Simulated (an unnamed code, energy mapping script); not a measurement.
# EuNiGe3: J from the energies of magnetic orders, part 2 of 2

How strongly do the moments of EuNiGe3 couple under PBE+U (6 eV)? The plan is to run several orders and fit a Heisenberg model.

PBE with U = 6 eV on Eu f, ortho-atomic projectors; plane waves, U on orthogonalised atomic orbitals unless named otherwise, collinear spin, no spin–orbit coupling.

So far. Step 4 (Order 3: parallel, cell B of 10 atoms): The run ends ferromagnetic. For each magnetic atom its energy differs from the parallel run of the first cell by 1.19 meV, an error that one common reference would have brought in. Step 5 (Order 4: compensated +−, cell B of 10 atoms): The run ends antiferromagnetic, 1.58 meV a magnetic atom below the parallel order of its cell (energies taken at zero occupation width, not the printed F).

## Step 6: Run 5 (parallel; cell C, 10 atoms)

The parallel order again, as the reference for this cell.

This run holds the same structure in another cell (a 4.332 → 5.784 Å, b 4.332 → 5.784 Å, c 9.813 → 6.126 Å, γ 90.0 → 116.1°).

The input, input.yaml:

```yaml
crystal:
  lattice:
    - [2.16576158, -2.16576158, -4.90647987]
    - [2.16576158, -2.16576158, 4.90647987]
    - [-4.33152316, -4.33152316, 0.0]
  atoms:
    - { symbol: Eu, position: [0.49836701, 0.50163299, 0.5], spin: 7.0 }
    - { symbol: Eu, position: [0.99836701, 0.00163299, 0.0], spin: 7.0 }
    - { symbol: Ni, position: [0.15406232, 0.84593768, 0.5] }
    - { symbol: Ni, position: [0.65406232, 0.34593768, 0.0] }
    - { symbol: Ge, position: [0.50262709, 0.99737291, 0.25] }
    - { symbol: Ge, position: [0.00262709, 0.49737291, 0.75] }
    - { symbol: Ge, position: [0.00262709, 0.49737291, 0.25] }
    - { symbol: Ge, position: [0.50262709, 0.99737291, 0.75] }
    - { symbol: Ge, position: [0.91681549, 0.08318451, 0.5] }
    - { symbol: Ge, position: [0.41681549, 0.58318451, 0.0] }
magnetization:
  spin_polarized: true
kpoints:
  mp_grid: { grid: [9, 9, 7] }
hamiltonian:
  xc: pbe
  hubbard:
    sites:
      - { species: Eu, l: f, u_eff: 6.0 }
      - { site: 0, l: f, u_eff: 6.0, starting_ns: [{ spin: up, occupation_matrix: eu1_major }, { spin: down, occupation_matrix: eu1_minor }] }
      - { site: 1, l: f, u_eff: 6.0, starting_ns: [{ spin: up, occupation_matrix: eu1_major }, { spin: down, occupation_matrix: eu1_minor }] }
    projectors: ortho-atomic
    occupation_matrices:
      eu1_major:
        matrix:
          - [0.991, 0.0, 0.0, 0.0, 0.0, 0.0, 0.0]
          - [0.0, 0.989, 0.0, 0.0, 0.0, -0.004, 0.0]
          - [0.0, 0.0, 0.989, 0.0, 0.0, 0.0, 0.004]
          - [0.0, 0.0, 0.0, 0.99, 0.0, 0.0, 0.0]
          - [0.0, 0.0, 0.0, 0.0, 0.986, 0.0, 0.0]
          - [0.0, -0.004, 0.0, 0.0, 0.0, 0.989, 0.0]
          - [0.0, 0.0, 0.004, 0.0, 0.0, 0.0, 0.989]
      eu1_minor:
        matrix:
          - [0.002, 0.0, 0.0, 0.0, 0.0, 0.0, 0.0]
          - [0.0, 0.002, 0.0, 0.0, 0.0, 0.0, 0.0]
          - [0.0, 0.0, 0.002, 0.0, 0.0, 0.0, 0.0]
          - [0.0, 0.0, 0.0, 0.003, 0.0, 0.0, 0.0]
          - [0.0, 0.0, 0.0, 0.0, 0.002, 0.0, 0.0]
          - [0.0, 0.0, 0.0, 0.0, 0.0, 0.002, 0.0]
          - [0.0, 0.0, 0.0, 0.0, 0.0, 0.0, 0.002]
scf:
  occupations: { method: fermi_dirac, width: 0.1 }
output:
  eigenvalues: true
```

Run with:

```sh
> dft run input.yaml --threads 8 --pin off --max-ram 61440MiB --backend cuda --events-out ev --progress --plain --runs-dir out --max-vram 78GiB
```

Numbers of over 12 decimals in the logs are rounded to 6 here.

What it wrote:

```text
[...]
Crystal: 10 atoms, lattice volume = 184.112 Å³
Basis set: ecut = 420 eV, 3591 PW (Γ)
Bands: 101, of which v1, the nominal top of the filled ones, is band 77 counted from 1 (76 counted from 0)
Symmetry: 8 space group operations
[...]
k-points: 100 of 567 (time reversal used)
[...]
Starting moments: Σ|m| = 14 μB on 2 of 10 sites
[...]
SCF iter  13: F=—  HF=-54986.734526 eV  |F-HF|=—  |Δ(HF+E_count)|=   5.40e-4  Δρ=2.09e-4 (↑2.09e-4 ↓1.59e-4)  dr2=1.35e-4  dr2_m=1.71e-5  M=13.908 μB ∫|m|=14.330 μB  β_m=0.80  ethr=4.82e-8  ⟨swp⟩=2.0  Hψ=33040  notcnv=0  defer=1857
[...]
SCF 1 converged in 18 iterations: F = -54986.734516 eV  dr2 = 5.41e-8
[...]
SCF converged after 18 iterations
[...]
electrons in the specified blocks: 13.8760 specified, 13.8704 found
[...]
--- Band table (eV; the first three rows and the last of 200) ---
[...]
Occupation matrices written to <dir>
```

Wall time 6.7 s (1 × NVIDIA GB200 with 8 threads of Arm Neoverse V2, shared host); peak memory 1.8 GiB.

The run ends ferromagnetic. For each magnetic atom its energy differs from the parallel run of the first cell by 0.69 meV, an error that one common reference would have brought in.

## Step 7: Order 6: compensated +−, cell C of 10 atoms

This order reverses 4 of the 4 neighbours at 4.33 Å, 4 of the 8 neighbours at 5.78 Å and 0 of the 4 neighbours at 6.13 Å, counted for an average magnetic atom.

input.yaml, as its differences from that of step 6:

```diff
@@ -7,3 +7,3 @@
     - { symbol: Eu, position: [0.49836701, 0.50163299, 0.5], spin: 7.0 }
-    - { symbol: Eu, position: [0.99836701, 0.00163299, 0.0], spin: 7.0 }
+    - { symbol: Eu, position: [0.99836701, 0.00163299, 0.0], spin: -7.0 }
     - { symbol: Ni, position: [0.15406232, 0.84593768, 0.5] }
@@ -26,3 +26,3 @@
       - { site: 0, l: f, u_eff: 6.0, starting_ns: [{ spin: up, occupation_matrix: eu1_major }, { spin: down, occupation_matrix: eu1_minor }] }
-      - { site: 1, l: f, u_eff: 6.0, starting_ns: [{ spin: up, occupation_matrix: eu1_major }, { spin: down, occupation_matrix: eu1_minor }] }
+      - { site: 1, l: f, u_eff: 6.0, starting_ns: [{ spin: up, occupation_matrix: eu1_minor }, { spin: down, occupation_matrix: eu1_major }] }
     projectors: ortho-atomic
```

What it wrote:

```text
[...]
Crystal: 10 atoms, lattice volume = 184.112 Å³
Basis set: ecut = 420 eV, 3591 PW (Γ)
Bands: 101, of which v1, the nominal top of the filled ones, is band 77 counted from 1 (76 counted from 0)
Symmetry: 4 space group operations
[...]
k-points: 100 of 567 (time reversal used)
[...]
Starting moments: Σ|m| = 14 μB on 2 of 10 sites
[...]
SCF iter  15: F=—  HF=-54986.733743 eV  |F-HF|=—  |Δ(HF+E_count)|=   4.32e-3  Δρ=1.72e-3 (↑1.72e-3 ↓1.72e-3)  dr2=1.61e-2  dr2_m=6.14e-6  M=0.000 μB ∫|m|=14.279 μB  β_m=0.61  ethr=1.79e-8  ⟨swp⟩=3.6  Hψ=49928  notcnv=0  defer=2387
[...]
SCF 1 converged in 21 iterations: F = -54986.732450 eV  dr2 = 2.04e-8
[...]
SCF converged after 21 iterations
[...]
electrons in the specified blocks: 13.8760 specified, 13.8712 found
[...]
--- Band table (eV; the first three rows and the last of 200) ---
[...]
Occupation matrices written to <dir>
```

It took 8.9 s on 1 × NVIDIA GB200 with 8 threads; peak memory 1.8 GiB; 50 s of CPU time.

The run ends antiferromagnetic, 1.09 meV a magnetic atom above the parallel order of its cell (energies taken at zero occupation width, not the printed F).

## Step 8: Order 7: parallel, cell D of 15 atoms

The parallel order again, as the reference for this cell.

The input, input.yaml:

```yaml
crystal:
  lattice:
    - [4.33152316, 0.0, 0.0]
    - [2.16576158, -2.16576158, -4.90647987]
    - [2.16576158, 10.8288079, -4.90647987]
  atoms:
    - { symbol: Eu, position: [0.00163299, 0.99727835, 0.99945567], spin: 7.0 }
    - { symbol: Eu, position: [0.00163299, 0.663945017, 0.332789003], spin: 7.0 }
    - { symbol: Eu, position: [0.00163299, 0.330611683, 0.666122337], spin: 7.0 }
    - { symbol: Ni, position: [0.34593768, 0.4234372, 0.88468744] }
    - { symbol: Ni, position: [0.34593768, 0.090103867, 0.218020773] }
    - { symbol: Ni, position: [0.34593768, 0.756770533, 0.551354107] }
    - { symbol: Ge, position: [0.74737291, 0.587711817, 0.917542363] }
    - { symbol: Ge, position: [0.74737291, 0.254378483, 0.250875697] }
    - { symbol: Ge, position: [0.74737291, 0.92104515, 0.58420903] }
    - { symbol: Ge, position: [0.24737291, 0.42104515, 0.08420903] }
    - { symbol: Ge, position: [0.24737291, 0.087711817, 0.417542363] }
    - { symbol: Ge, position: [0.24737291, 0.754378483, 0.750875697] }
    - { symbol: Ge, position: [0.58318451, 0.028025817, 0.805605163] }
    - { symbol: Ge, position: [0.58318451, 0.694692483, 0.138938497] }
    - { symbol: Ge, position: [0.58318451, 0.36135915, 0.47227183] }
magnetization:
  spin_polarized: true
kpoints:
  mp_grid: { grid: [11, 11, 11] }
hamiltonian:
  xc: pbe
  hubbard:
    sites:
      - { species: Eu, l: f, u_eff: 6.0 }
      - { site: 0, l: f, u_eff: 6.0, starting_ns: [{ spin: up, occupation_matrix: eu1_major }, { spin: down, occupation_matrix: eu1_minor }] }
      - { site: 1, l: f, u_eff: 6.0, starting_ns: [{ spin: up, occupation_matrix: eu1_major }, { spin: down, occupation_matrix: eu1_minor }] }
      - { site: 2, l: f, u_eff: 6.0, starting_ns: [{ spin: up, occupation_matrix: eu1_major }, { spin: down, occupation_matrix: eu1_minor }] }
    projectors: ortho-atomic
    occupation_matrices:
      eu1_major:
        matrix:
          - [0.991, 0.0, 0.0, 0.0, 0.0, 0.0, 0.0]
          - [0.0, 0.989, 0.0, 0.0, 0.0, -0.004, 0.0]
          - [0.0, 0.0, 0.989, 0.0, 0.0, 0.0, 0.004]
          - [0.0, 0.0, 0.0, 0.99, 0.0, 0.0, 0.0]
          - [0.0, 0.0, 0.0, 0.0, 0.986, 0.0, 0.0]
          - [0.0, -0.004, 0.0, 0.0, 0.0, 0.989, 0.0]
          - [0.0, 0.0, 0.004, 0.0, 0.0, 0.0, 0.989]
      eu1_minor:
        matrix:
          - [0.002, 0.0, 0.0, 0.0, 0.0, 0.0, 0.0]
          - [0.0, 0.002, 0.0, 0.0, 0.0, 0.0, 0.0]
          - [0.0, 0.0, 0.002, 0.0, 0.0, 0.0, 0.0]
          - [0.0, 0.0, 0.0, 0.003, 0.0, 0.0, 0.0]
          - [0.0, 0.0, 0.0, 0.0, 0.002, 0.0, 0.0]
          - [0.0, 0.0, 0.0, 0.0, 0.0, 0.002, 0.0]
          - [0.0, 0.0, 0.0, 0.0, 0.0, 0.0, 0.002]
scf:
  occupations: { method: fermi_dirac, width: 0.1 }
output:
  eigenvalues: true
```

What it wrote:

```text
[...]
Crystal: 15 atoms, lattice volume = 276.167 Å³
Basis set: ecut = 420 eV, 5347 PW (Γ)
Bands: 152, of which v1, the nominal top of the filled ones, is band 116 counted from 1 (115 counted from 0)
Symmetry: 6 space group operations
[...]
k-points: 366 of 1331 (time reversal used)
[...]
Starting moments: Σ|m| = 21 μB on 3 of 15 sites
[...]
SCF iter  16: F=—  HF=-82480.104520 eV  |F-HF|=—  |Δ(HF+E_count)|=   1.82e-5  Δρ=7.15e-5 (↑7.15e-5 ↓6.17e-5)  dr2=1.16e-6  dr2_m=1.10e-5  M=20.865 μB ∫|m|=21.498 μB  β_m=0.65  ethr=1.30e-8  ⟨swp⟩=2.0  Hψ=182776  notcnv=0  defer=12325
[...]
SCF 1 converged in 19 iterations: F = -82480.104531 eV  dr2 = 2.41e-8
[...]
SCF converged after 19 iterations
[...]
Occupation matrices written to <dir>
```

It took 39 s on 1 × NVIDIA GB200 with 8 threads; peak memory 6.9 GiB; 3.9 min of CPU time.

The run ends ferromagnetic. For each magnetic atom its energy differs from the parallel run of the first cell by -0.03 meV, an error that one common reference would have brought in.

## Step 9: Order 8: uncompensated ++−, cell D of 15 atoms

This order reverses 1.33 of the 4 neighbours at 4.33 Å, 2.67 of the 8 neighbours at 5.78 Å and 2.67 of the 4 neighbours at 6.13 Å, counted for an average magnetic atom.

input.yaml, as its differences from that of step 8:

```diff
@@ -8,3 +8,3 @@
     - { symbol: Eu, position: [0.00163299, 0.663945017, 0.332789003], spin: 7.0 }
-    - { symbol: Eu, position: [0.00163299, 0.330611683, 0.666122337], spin: 7.0 }
+    - { symbol: Eu, position: [0.00163299, 0.330611683, 0.666122337], spin: -7.0 }
     - { symbol: Ni, position: [0.34593768, 0.4234372, 0.88468744] }
@@ -32,3 +32,3 @@
       - { site: 1, l: f, u_eff: 6.0, starting_ns: [{ spin: up, occupation_matrix: eu1_major }, { spin: down, occupation_matrix: eu1_minor }] }
-      - { site: 2, l: f, u_eff: 6.0, starting_ns: [{ spin: up, occupation_matrix: eu1_major }, { spin: down, occupation_matrix: eu1_minor }] }
+      - { site: 2, l: f, u_eff: 6.0, starting_ns: [{ spin: up, occupation_matrix: eu1_minor }, { spin: down, occupation_matrix: eu1_major }] }
     projectors: ortho-atomic
```

What it wrote:

```text
[...]
Crystal: 15 atoms, lattice volume = 276.167 Å³
Basis set: ecut = 420 eV, 5347 PW (Γ)
Bands: 152, of which v1, the nominal top of the filled ones, is band 116 counted from 1 (115 counted from 0)
Symmetry: 2 space group operations
[...]
k-points: 366 of 1331 (time reversal used)
[...]
Starting moments: Σ|m| = 21 μB on 3 of 15 sites
[...]
SCF iter  17: F=—  HF=-82480.106932 eV  |F-HF|=—  |Δ(HF+E_count)|=   3.48e-8  Δρ=3.78e-5 (↑3.27e-5 ↓3.78e-5)  dr2=8.39e-6  dr2_m=6.89e-7  M=6.955 μB ∫|m|=21.465 μB  β_m=0.67  ethr=8.51e-9  ⟨swp⟩=2.0  Hψ=188393  notcnv=0  defer=15438
[...]
SCF 1 converged in 23 iterations: F = -82480.106932 eV  dr2 = 1.73e-8
[...]
SCF converged after 23 iterations
[...]
Occupation matrices written to <dir>
```

Run time: 52 s. Hardware: 1 × NVIDIA GB200 with 8 threads; peak memory 6.9 GiB; 4.9 min of CPU time.

The run ends ferrimagnetic, 0.85 meV a magnetic atom below the parallel order of its cell (energies taken at zero occupation width, not the printed F).

## Step 10: Parallel start in cell E (15 atoms)

A new cell needs its own zero of energy.

This run holds the same structure in another cell (a 4.332 → 5.784 Å, c 12.084 → 9.686 Å, α 85.6 → 99.6°, β 79.7 → 99.6°, γ 68.0 → 116.1°).

The input, input.yaml:

```yaml
crystal:
  lattice:
    - [2.16576158, -2.16576158, -4.90647987]
    - [2.16576158, -2.16576158, 4.90647987]
    - [-8.66304632, -4.33152316, 0.0]
  atoms:
    - { symbol: Eu, position: [0.331700343, 0.334966323, 0.666666667], spin: 7.0 }
    - { symbol: Eu, position: [0.665033677, 0.668299657, 0.333333333], spin: 7.0 }
    - { symbol: Eu, position: [0.99836701, 0.00163299, 0.0], spin: 7.0 }
    - { symbol: Ni, position: [0.987395653, 0.679271013, 0.666666667] }
    - { symbol: Ni, position: [0.320728987, 0.012604347, 0.333333333] }
    - { symbol: Ni, position: [0.65406232, 0.34593768, 0.0] }
    - { symbol: Ge, position: [0.25262709, 0.74737291, 0.5] }
    - { symbol: Ge, position: [0.585960423, 0.080706243, 0.166666667] }
    - { symbol: Ge, position: [0.919293757, 0.414039577, 0.833333333] }
    - { symbol: Ge, position: [0.75262709, 0.24737291, 0.5] }
    - { symbol: Ge, position: [0.085960423, 0.580706243, 0.166666667] }
    - { symbol: Ge, position: [0.419293757, 0.914039577, 0.833333333] }
    - { symbol: Ge, position: [0.750148823, 0.916517843, 0.666666667] }
    - { symbol: Ge, position: [0.083482157, 0.249851177, 0.333333333] }
    - { symbol: Ge, position: [0.41681549, 0.58318451, 0.0] }
magnetization:
  spin_polarized: true
kpoints:
  mp_grid: { grid: [9, 9, 9] }
hamiltonian:
  xc: pbe
  hubbard:
    sites:
      - { species: Eu, l: f, u_eff: 6.0 }
      - { site: 0, l: f, u_eff: 6.0, starting_ns: [{ spin: up, occupation_matrix: eu1_major }, { spin: down, occupation_matrix: eu1_minor }] }
      - { site: 1, l: f, u_eff: 6.0, starting_ns: [{ spin: up, occupation_matrix: eu1_major }, { spin: down, occupation_matrix: eu1_minor }] }
      - { site: 2, l: f, u_eff: 6.0, starting_ns: [{ spin: up, occupation_matrix: eu1_major }, { spin: down, occupation_matrix: eu1_minor }] }
    projectors: ortho-atomic
    occupation_matrices:
      eu1_major:
        matrix:
          - [0.991, 0.0, 0.0, 0.0, 0.0, 0.0, 0.0]
          - [0.0, 0.989, 0.0, 0.0, 0.0, -0.004, 0.0]
          - [0.0, 0.0, 0.989, 0.0, 0.0, 0.0, 0.004]
          - [0.0, 0.0, 0.0, 0.99, 0.0, 0.0, 0.0]
          - [0.0, 0.0, 0.0, 0.0, 0.986, 0.0, 0.0]
          - [0.0, -0.004, 0.0, 0.0, 0.0, 0.989, 0.0]
          - [0.0, 0.0, 0.004, 0.0, 0.0, 0.0, 0.989]
      eu1_minor:
        matrix:
          - [0.002, 0.0, 0.0, 0.0, 0.0, 0.0, 0.0]
          - [0.0, 0.002, 0.0, 0.0, 0.0, 0.0, 0.0]
          - [0.0, 0.0, 0.002, 0.0, 0.0, 0.0, 0.0]
          - [0.0, 0.0, 0.0, 0.003, 0.0, 0.0, 0.0]
          - [0.0, 0.0, 0.0, 0.0, 0.002, 0.0, 0.0]
          - [0.0, 0.0, 0.0, 0.0, 0.0, 0.002, 0.0]
          - [0.0, 0.0, 0.0, 0.0, 0.0, 0.0, 0.002]
scf:
  occupations: { method: fermi_dirac, width: 0.1 }
output:
  eigenvalues: true
```

What it wrote:

```text
[...]
Crystal: 15 atoms, lattice volume = 276.167 Å³
Basis set: ecut = 420 eV, 5401 PW (Γ)
Bands: 152, of which v1, the nominal top of the filled ones, is band 116 counted from 1 (115 counted from 0)
Symmetry: 12 space group operations
[...]
k-points: 125 of 729 (time reversal used)
[...]
Starting moments: Σ|m| = 21 μB on 3 of 15 sites
[...]
SCF iter  16: F=—  HF=-82480.107047 eV  |F-HF|=—  |Δ(HF+E_count)|=   1.78e-5  Δρ=6.47e-5 (↑6.47e-5 ↓5.81e-5)  dr2=1.44e-6  dr2_m=9.22e-6  M=20.869 μB ∫|m|=21.496 μB  β_m=0.63  ethr=1.38e-8  ⟨swp⟩=2.0  Hψ=62265  notcnv=0  defer=4215
[...]
SCF 1 converged in 19 iterations: F = -82480.107057 eV  dr2 = 2.09e-8
[...]
SCF converged after 19 iterations
[...]
Occupation matrices written to <dir>
```

Wall time 14 s (1 × NVIDIA GB200 with 8 threads); peak memory 3.1 GiB; 79 s of CPU time.

The run ends ferromagnetic. For each magnetic atom its energy differs from the parallel run of the first cell by -1.68 meV, an error that one common reference would have brought in.

## Step 11: Order 10: uncompensated ++−, cell E of 15 atoms

This order reverses 2.67 of the 4 neighbours at 4.33 Å, 2.67 of the 8 neighbours at 5.78 Å and 1.33 of the 4 neighbours at 6.13 Å, counted for an average magnetic atom.

input.yaml, as its differences from that of step 10:

```diff
@@ -8,3 +8,3 @@
     - { symbol: Eu, position: [0.665033677, 0.668299657, 0.333333333], spin: 7.0 }
-    - { symbol: Eu, position: [0.99836701, 0.00163299, 0.0], spin: 7.0 }
+    - { symbol: Eu, position: [0.99836701, 0.00163299, 0.0], spin: -7.0 }
     - { symbol: Ni, position: [0.987395653, 0.679271013, 0.666666667] }
@@ -32,3 +32,3 @@
       - { site: 1, l: f, u_eff: 6.0, starting_ns: [{ spin: up, occupation_matrix: eu1_major }, { spin: down, occupation_matrix: eu1_minor }] }
-      - { site: 2, l: f, u_eff: 6.0, starting_ns: [{ spin: up, occupation_matrix: eu1_major }, { spin: down, occupation_matrix: eu1_minor }] }
+      - { site: 2, l: f, u_eff: 6.0, starting_ns: [{ spin: up, occupation_matrix: eu1_minor }, { spin: down, occupation_matrix: eu1_major }] }
     projectors: ortho-atomic
```

What it wrote:

```text
[...]
Crystal: 15 atoms, lattice volume = 276.167 Å³
Basis set: ecut = 420 eV, 5401 PW (Γ)
Bands: 152, of which v1, the nominal top of the filled ones, is band 116 counted from 1 (115 counted from 0)
Symmetry: 4 space group operations
[...]
k-points: 125 of 729 (time reversal used)
[...]
Starting moments: Σ|m| = 21 μB on 3 of 15 sites
[...]
SCF iter  13: F=—  HF=-82480.105493 eV  |F-HF|=—  |Δ(HF+E_count)|=   3.75e-4  Δρ=6.21e-4 (↑6.14e-4 ↓6.21e-4)  dr2=3.31e-3  dr2_m=1.96e-5  M=6.956 μB ∫|m|=21.450 μB  β_m=0.51  ethr=9.26e-8  ⟨swp⟩=2.3  Hψ=61891  notcnv=0  defer=5286  recentre
[...]
SCF 1 converged in 19 iterations: F = -82480.106012 eV  dr2 = 6.22e-8
[...]
SCF converged after 19 iterations
[...]
Occupation matrices written to <dir>
```

It took 14 s on 1 × NVIDIA GB200 with 8 threads; peak memory 3.1 GiB; 80 s of CPU time.

The run ends ferrimagnetic, 0.39 meV a magnetic atom above the parallel order of its cell (energies taken at zero occupation width, not the printed F).

## Step 12: From energies to couplings

Each energy difference is a sum of couplings weighted by the pairs that the order reverses. A few near shells are fitted to the differences by least squares. Energies are those extrapolated to zero occupation width, not the free energies F.

Energies from the parallel order of the same cell:

```csv
order,atoms,energy (meV a magnetic atom),moments (μB),moments kept as typed,"opposed neighbours at 4.33, 5.78, 6.13 Å"
parallel in cell A,10,0.00,6.89,yes,"0, 0, 0"
compensated +− in cell A,10,-0.42,6.89,yes,"2, 4, 4"
parallel in cell B,10,0.00,6.89,yes,"0, 0, 0"
compensated +− in cell B,10,-1.58,6.89,yes,"0, 8, 0"
parallel in cell C,10,0.00,6.89,yes,"0, 0, 0"
compensated +− in cell C,10,1.09,6.89,yes,"4, 4, 0"
parallel in cell D,15,0.00,6.89,yes,"0, 0, 0"
uncompensated ++− in cell D,15,-0.85,6.89,yes,"1.33, 2.67, 2.67"
parallel in cell E,15,0.00,6.89,yes,"0, 0, 0"
uncompensated ++− in cell E,15,0.39,6.89,yes,"2.67, 2.67, 1.33"
```

Fitted to E = −Σ J e·e over ordered pairs of unit vectors (J > 0 favours parallel moments):

| pair | distance (Å) | neighbours | J (meV) |
| --- | --- | --- | --- |
| Eu–Eu | 4.33 | 4 | 0.232 |
| Eu–Eu | 5.78 | 8 | -0.0989 |
| Eu–Eu | 6.13 | 4 | -0.104 |

Adding the shell at 8.42 Å gives 0.25, -0.046, -0.096 and -0.027 meV.

Limits of this fit: it misses the energies by up to 0.39 meV, so no temperature is drawn; the parallel runs differ by 2.9 meV between cells, so mesh or basis is not converged.

## Step 13: Beside the first set of runs

The first set of orders, under PBEsol+U (6 eV), took 3.4 min of wall time summed over its finished orders (seed run apart), these 3.2 min.

| quantity | this set | first set |
| --- | --- | --- |
| J at 4.33 Å, meV | 0.232 | 0.239 |
| J at 5.78 Å, meV | -0.0989 | -0.0969 |
| J at 6.13 Å, meV | -0.104 | -0.0977 |

The coupling that led in the first set goes from 0.239 to 0.232 meV.

## Step 14: Results

```json
{
 "lowest order tried": "compensated +− in cell B",
 "largest fitted value, Eu–Eu at 4.33 Å": "0.232 meV"
}
```

**Reading.** Of the orders tried, EuNiGe3 prefers the order “compensated +− in cell B” under PBE+U (6 eV), with 0 of 4 neighbours at 4.33 Å, 8 of 8 neighbours at 5.78 Å and 0 of 4 neighbours at 6.13 Å opposed. The coupling at 4.33 Å is 0.97 times that of the first set, at 0.95 times the wall time. The largest fitted coupling is the Eu–Eu pair at 4.33 Å, ferromagnetic at 0.23 meV. The orders also reverse pairs at 8.42 and 8.66 Å, which are not fitted, so the fitted values hold their part too. With 5 differences for 3 couplings the fit misses by 0.39 meV at most, which is not small: farther shells, terms beyond the Heisenberg form or the mesh can cause that. In the fitted orders moments change by up to 0.11 % against the parallel run of the same cell, so their size stays put. Every order is gapless on its mesh at this level. In a metal exchange reaches farther, and a short model of fixed moments is less apt. The fit is in doubt: the parallel runs differ by 2.9 meV between cells, so mesh or basis is not converged. The couplings are then rough, the small ones most of all.

[Logs and program files are shortened in this print: banners, set-up blocks, solver, clock and traceback lines can be left out without a mark of their own.]

[Logs are printed without paths, hosts, clocks, repeated set-up lines and the standing remarks that a program may print on its own settings, such as how far it seeks lower states.]

[Hosts, paths, dates, database ids (printed as entryN), source tags and the programs' standing remarks are cut or masked in the printed files.]

[Where a cell is said to come from a database of computed structures, the database is the Materials Project.]
